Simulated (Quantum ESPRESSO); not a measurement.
**Grüneisen parameters and expansion of CaF2 (Fm-3m)**

Wanted: mode Grüneisen parameters of CaF2 and a free-energy fit over volumes.

Experimental results on record:
- heat capacity C_P per formula unit 68.7 J/mol/K near room temperature (given in “High-Throughput Prediction of Finite-Temperature Properties using the Quasi-Harmonic Approximation”, 2016, arXiv:1603.06924)

Main program and level: Quantum ESPRESSO 7.5; DFT LDA, scalar-relativistic, plane waves, GBRV ultrasoft pseudopotentials.

### 1. Set-up

It takes space group Fm-3m (No. 225, cubic). The conventional cell has a = 5.462 Å, b = 5.462 Å, c = 5.462 Å, α = 90.00°, β = 90.00°, γ = 90.00°. Nearest to Ca lie 8 F at 2.37 Å. F has 4 Ca at 2.37 Å nearest. Farther neighbours and most contacts between anions are not listed.

### 2. A first coarse run

A cheap single point shows whether the cell is a metal or an insulator and how far it is from rest; that sets the k-mesh and the occupations of what follows.

Input file probe.in:

```
&control
   calculation = 'scf'
   prefix = 'x'
   outdir = './tmp'
   pseudo_dir = './pseudo'
   tprnfor = .true.
   tstress = .true.
   verbosity = 'high'
/
&system
   ibrav = 0
   nat = 3
   ntyp = 2
   ecutwfc = 45.0
   ecutrho = 270.0
   occupations = 'smearing'
   smearing = 'gaussian'
   degauss = 0.01
/
&electrons
   conv_thr = 1.0d-07
   mixing_beta = 0.7
   electron_maxstep = 100
/
ATOMIC_SPECIES
 Ca     40.0780  Ca.upf
 F      18.9984  F.upf
CELL_PARAMETERS angstrom
     0.000000000    2.731000000    2.731000000
     2.731000000    0.000000000    2.731000000
     2.731000000    2.731000000    0.000000000
ATOMIC_POSITIONS crystal
 Ca     0.000000000   0.000000000   0.000000000
 F      0.250000000   0.250000000   0.250000000
 F      0.750000000   0.750000000   0.750000000
K_POINTS automatic
 6 6 6 0 0 0
```

The run is started by

```console
> OMP_NUM_THREADS=1 mpirun -n 8 pw.x -nk 8 -in probe.in > probe.out
```

The program printed:

```text
Program PWSCF v.7.5

     This program is part of the open-source Quantum ESPRESSO suite
     for quantum simulation of materials; please cite
         "P. Giannozzi et al., J. Phys.:Condens. Matter 21 395502 (2009);
         "P. Giannozzi et al., J. Phys.:Condens. Matter 29 465901 (2017);
         "P. Giannozzi et al., J. Chem. Phys. 152 154105 (2020);
     in publications or presentations arising from this work. More details at

     Message from routine setup:
     using ibrav=0 with symmetry is DISCOURAGED, use correct ibrav instead

     G-vector sticks info
     --------------------
     sticks:   dense  smooth     PW     G-vecs:    dense   smooth      PW
     Sum        1003     661    199                20539    11191    1917

     Using Slab Decomposition

     bravais-lattice index     =            0
     lattice parameter (alat)  =       7.2985  a.u.
     unit-cell volume          =     274.9107 (a.u.)^3
     number of atoms/cell      =            3
     number of atomic types    =            2
     number of electrons       =        24.00
     number of Kohn-Sham states=           16
     kinetic-energy cutoff     =      45.0000  Ry
     charge density cutoff     =     270.0000  Ry
     scf convergence threshold =      1.0E-07
     mixing beta               =       0.7000
     number of iterations used =            8  plain     mixing
     Exchange-correlation=  SLA  PZ   NOGX NOGC
                           (   1   1   0   0   0   0   0)

     celldm(1)=   7.298533  celldm(2)=   0.000000  celldm(3)=   0.000000
     celldm(4)=   0.000000  celldm(5)=   0.000000  celldm(6)=   0.000000

     crystal axes: (cart. coord. in units of alat)
               a(1) = (   0.000000   0.707107   0.707107 )
               a(2) = (   0.707107   0.000000   0.707107 )
               a(3) = (   0.707107   0.707107   0.000000 )

     reciprocal axes: (cart. coord. in units 2 pi/alat)
               b(1) = ( -0.707107  0.707107  0.707107 )
               b(2) = (  0.707107 -0.707107  0.707107 )
               b(3) = (  0.707107  0.707107 -0.707107 )

     PseudoPot. # 1 for Ca read from file:
     ./pseudo/Ca.upf
     Pseudo is Ultrasoft + core correction, Zval = 10.0
     Using radial grid of  845 points,  6 beta functions with:
                l(1) =   0
                l(2) =   0
                l(3) =   1
                l(4) =   1
                l(5) =   2
                l(6) =   2
     Q(r) pseudized with  8 coefficients,  rinner =    1.500   1.500   1.500
                                                       1.500   1.500

     PseudoPot. # 2 for F  read from file:
     ./pseudo/F.upf
     Pseudo is Ultrasoft, Zval =  7.0
     Using radial grid of  799 points,  4 beta functions with:
                l(1) =   0
                l(2) =   0
                l(3) =   1
                l(4) =   1
     Q(r) pseudized with  8 coefficients,  rinner =    0.950   0.950   0.950

     atomic species   valence    mass     pseudopotential
     Ca               10.00    40.07800     Ca( 1.00)
     F                 7.00    18.99840     F ( 1.00)

     48 Sym. Ops., with inversion, found

                                    s                        frac. trans.

      isym =  1     identity

 cryst.   s( 1) = (     1          0          0      )
                  (     0          1          0      )
                  (     0          0          1      )

 cart.    s( 1) = (  1.0000000 -0.0000000  0.0000000 )
                  ( -0.0000000  1.0000000  0.0000000 )
                  ( -0.0000000  0.0000000  1.0000000 )

      isym =  2     180 deg rotation - cart. axis [0,0,1]

 cryst.   s( 2) = (     0          1         -1      )
                  (     1          0         -1      )
                  (     0          0         -1      )

 cart.    s( 2) = ( -1.0000000  0.0000000  0.0000000 )
                  (  0.0000000 -1.0000000  0.0000000 )
                  (  0.0000000 -0.0000000  1.0000000 )

      isym =  3     180 deg rotation - cart. axis [0,1,0]

 cryst.   s( 3) = (     0         -1          1      )
                  (     0         -1          0      )
                  (     1         -1          0      )

 cart.    s( 3) = ( -1.0000000 -0.0000000 -0.0000000 )
                  (  0.0000000  1.0000000 -0.0000000 )
                  (  0.0000000  0.0000000 -1.0000000 )

      isym =  4     180 deg rotation - cart. axis [1,0,0]

 cryst.   s( 4) = (    -1          0          0      )
                  (    -1          0          1      )
                  (    -1          1          0      )

 cart.    s( 4) = (  1.0000000  0.0000000 -0.0000000 )
                  ( -0.0000000 -1.0000000 -0.0000000 )
                  ( -0.0000000 -0.0000000 -1.0000000 )

      isym =  5     180 deg rotation - cart. axis [1,1,0]

 cryst.   s( 5) = (    -1          0          1      )
[...]
cart.    s( 5) = ( -0.0000000  1.0000000 -0.0000000 )
[...]
isym =  6     180 deg rotation - cart. axis [1,-1,0]

 cryst.   s( 6) = (     0         -1          0      )
[...]
cart.    s( 6) = (  0.0000000 -1.0000000 -0.0000000 )
[...]
isym =  7      90 deg rotation - cart. axis [0,0,-1]

 cryst.   s( 7) = (     0          1          0      )
[...]
cart.    s( 7) = (  0.0000000  1.0000000  0.0000000 )
[...]
isym =  8      90 deg rotation - cart. axis [0,0,1]

 cryst.   s( 8) = (     1          0         -1      )
[...]
cart.    s( 8) = ( -0.0000000 -1.0000000  0.0000000 )
[...]
isym =  9     180 deg rotation - cart. axis [1,0,1]

 cryst.   s( 9) = (    -1          1          0      )
[...]
cart.    s( 9) = (  0.0000000  0.0000000  1.0000000 )
[...]
isym = 10     180 deg rotation - cart. axis [-1,0,1]

 cryst.   s(10) = (     0          0         -1      )
[...]
cart.    s(10) = ( -0.0000000  0.0000000 -1.0000000 )
[...]
isym = 11      90 deg rotation - cart. axis [0,1,0]

 cryst.   s(11) = (     0          0          1      )
[...]
cart.    s(11) = ( -0.0000000 -0.0000000  1.0000000 )
[...]
isym = 12      90 deg rotation - cart. axis [0,-1,0]

 cryst.   s(12) = (     1         -1          0      )
[...]
cart.    s(12) = (  0.0000000 -0.0000000 -1.0000000 )
[...]
isym = 13     180 deg rotation - cart. axis [0,1,1]

[...]
occupation numbers
     1.0000   1.0000   1.0000   1.0000   1.0000   1.0000   1.0000   1.0000
     1.0000   1.0000   1.0000   1.0000   0.0000   0.0000   0.0000   0.0000

          k =-0.3536-0.3536 0.3536 (  1404 PWs)   bands (ev):

   -32.5379 -16.7710 -16.2482 -13.8036 -13.8036 -13.2111   1.3788   1.3788
     1.6058   1.6586   2.0827   2.0827  12.2033  12.2033  12.5921  13.2399

     occupation numbers
     1.0000   1.0000   1.0000   1.0000   1.0000   1.0000   1.0000   1.0000
     1.0000   1.0000   1.0000   1.0000   0.0000   0.0000   0.0000   0.0000

          k = 0.2357 0.0000-0.0000 (  1391 PWs)   bands (ev):

[...]
occupation numbers
[...]
k = 0.3536 0.1179-0.1179 (  1400 PWs)   bands (ev):

[...]
occupation numbers
[...]
k =-0.2357-0.4714 0.4714 (  1411 PWs)   bands (ev):

[...]
occupation numbers
[...]
k =-0.1179-0.3536 0.3536 (  1407 PWs)   bands (ev):

[...]
occupation numbers
[...]
k = 0.0000-0.2357 0.2357 (  1380 PWs)   bands (ev):

[...]
occupation numbers
[...]
k = 0.4714 0.0000-0.0000 (  1379 PWs)   bands (ev):

[...]
occupation numbers
[...]
k =-0.1179-0.5893 0.5893 (  1402 PWs)   bands (ev):

[...]
occupation numbers
[...]
k =-0.0000-0.4714 0.4714 (  1420 PWs)   bands (ev):

[...]
occupation numbers
[...]
k =-0.7071 0.0000 0.0000 (  1388 PWs)   bands (ev):

[...]
occupation numbers
[...]
k =-0.2357-0.4714 0.7071 (  1392 PWs)   bands (ev):

[...]
occupation numbers
[...]
k =-0.1179-0.3536 0.5893 (  1404 PWs)   bands (ev):

   -32.5288 -16.6571 -16.5334 -13.8502 -13.4805 -13.3460   0.7819   0.8164
     1.7416   1.9115   2.5903   2.6432  11.2653  12.4848  12.7518  12.9770

     occupation numbers
     1.0000   1.0000   1.0000   1.0000   1.0000   1.0000   1.0000   1.0000
     1.0000   1.0000   1.0000   1.0000   0.0000   0.0000   0.0000   0.0000

          k =-0.7071 0.2357 0.0000 (  1404 PWs)   bands (ev):

   -32.5258 -16.8124 -16.3910 -13.8737 -13.6044 -13.1952   0.3980   0.9658
     1.5530   2.2058   2.6217   2.8726  11.0503  12.5456  12.7010  13.1314

     occupation numbers
     1.0000   1.0000   1.0000   1.0000   1.0000   1.0000   1.0000   1.0000
     1.0000   1.0000   1.0000   1.0000   0.0000   0.0000   0.0000   0.0000

     the Fermi energy is     6.2297 ev

!    total energy              =    -172.58970944 Ry
     estimated scf accuracy    <       0.00000009 Ry
     smearing contrib. (-TS)   =      -0.00000000 Ry
     internal energy E=F+TS    =    -172.58970944 Ry

     The total energy is F=E-TS. E is the sum of the following terms:
     one-electron contribution =     -68.35901118 Ry
     hartree contribution      =      46.03781992 Ry
     xc contribution           =     -30.21654082 Ry
     ewald contribution        =    -120.05197736 Ry

     convergence has been achieved in   7 iterations

     Forces acting on atoms (cartesian axes, Ry/au):

     atom    1 type  1   force =     0.00000000    0.00000000    0.00000000
     atom    2 type  2   force =     0.00000000   -0.00000000    0.00000000
     atom    3 type  2   force =    -0.00000000    0.00000000    0.00000000
     The non-local contrib.  to forces
     atom    1 type  1   force =     0.00000000    0.00000000   -0.00000000
     atom    2 type  2   force =    -0.00000000   -0.00000000    0.00000000
     atom    3 type  2   force =     0.00000000    0.00000000    0.00000000
     The ionic contribution  to forces
     atom    1 type  1   force =     0.00000000    0.00000000    0.00000000
     atom    2 type  2   force =     0.00000000    0.00000000    0.00000000
     atom    3 type  2   force =    -0.00000000    0.00000000    0.00000000
     The local contribution  to forces
     atom    1 type  1   force =     0.00000000   -0.00000000   -0.00000000
     atom    2 type  2   force =    -0.00000000   -0.00000000   -0.00000000
     atom    3 type  2   force =    -0.00000000   -0.00000000   -0.00000000
     The core correction contribution to forces
     atom    1 type  1   force =    -0.00000000    0.00000000   -0.00000000
     atom    2 type  2   force =     0.00000000    0.00000000    0.00000000
     atom    3 type  2   force =     0.00000000    0.00000000    0.00000000
     The Hubbard contrib.    to forces
     atom    1 type  1   force =     0.00000000    0.00000000    0.00000000
     atom    2 type  2   force =     0.00000000    0.00000000    0.00000000
     atom    3 type  2   force =     0.00000000    0.00000000    0.00000000
     The SCF correction term to forces
     atom    1 type  1   force =     0.00000000   -0.00000000   -0.00000000
     atom    2 type  2   force =    -0.00000000    0.00000000    0.00000000
     atom    3 type  2   force =     0.00000000   -0.00000000   -0.00000000

     Total force =     0.000000     Total SCF correction =     0.000000

     Computing stress (Cartesian axis) and pressure

          total   stress  (Ry/bohr**3)                   (kbar)     P=      -63.92
  -0.00043455   0.00000000  -0.00000000          -63.92        0.00       -0.00
   0.00000000  -0.00043455   0.00000000            0.00      -63.92        0.00
  -0.00000000   0.00000000  -0.00043455           -0.00        0.00      -63.92

     kinetic stress (kbar)  19974.98     -0.00     -0.00
                               -0.00  19974.98      0.00
                                0.00      0.00  19974.98

     local   stress (kbar)  -5103.14     -0.00      0.00
                               -0.00  -5103.14     -0.00
                                0.00     -0.00  -5103.14

     nonloc. stress (kbar)   3252.45      0.00     -0.00
                               -0.00   3252.45      0.00
                               -0.00     -0.00   3252.45

     hartree stress (kbar)   8211.63     -0.00     -0.00
                               -0.00   8211.63     -0.00
                               -0.00     -0.00   8211.63

     exc-cor stress (kbar)  -4071.20      0.00      0.00
                                0.00  -4071.20      0.00
                                0.00      0.00  -4071.20

     corecor stress (kbar)   -915.32     -0.00     -0.00
                               -0.00   -915.32     -0.00
                               -0.00     -0.00   -915.32

     ewald   stress (kbar) -21413.32      0.00     -0.00
                                0.00 -21413.32      0.00
                               -0.00      0.00 -21413.32

     hubbard stress (kbar)      0.00      0.00      0.00
                                0.00      0.00      0.00
                                0.00      0.00      0.00

     DFT-D   stress (kbar)      0.00      0.00      0.00
[...]
XDM     stress (kbar)      0.00      0.00      0.00
[...]
dft-nl  stress (kbar)      0.00      0.00      0.00
                                0.00      0.00      0.00
                                0.00      0.00      0.00

     TS-vdW  stress (kbar)      0.00      0.00      0.00
                                0.00      0.00      0.00
                                0.00      0.00      0.00

     MDB     stress (kbar)      0.00      0.00      0.00
                                0.00      0.00      0.00
                                0.00      0.00      0.00

     3D-RISM stress (kbar)      0.00      0.00      0.00
                                0.00      0.00      0.00
                                0.00      0.00      0.00

     Writing all to output data dir ./tmp/x.save/ :
     XML data file, charge density, pseudopotentials, collected wavefunctions

   JOB DONE.
```

Wall time 1.6 s (8 MPI ranks of Arm Neoverse V1, shared host); 12 s of CPU time.

This step gave:

```yaml
volume_per_atom: 13.58 Å³
pressure: -6.392 GPa
gap_on_the_k_mesh: 6.903 eV
```

The start is under -6.4 GPa at this level and looks like an insulator or semiconductor on this mesh.

(Part 1 of 8 ends here.)

[Logs are printed without paths, hosts, clocks, repeated set-up lines and the standing remarks that a program may print on its own settings, such as how far it seeks lower states.]

[Hosts, paths, dates, database ids (printed as entryN), source tags and the programs' standing remarks are cut or masked in the printed files.]

[A step with changed settings may run another functional than the one named; its input shows which.]

[Of the runs on displaced cells, only some may be shown.]
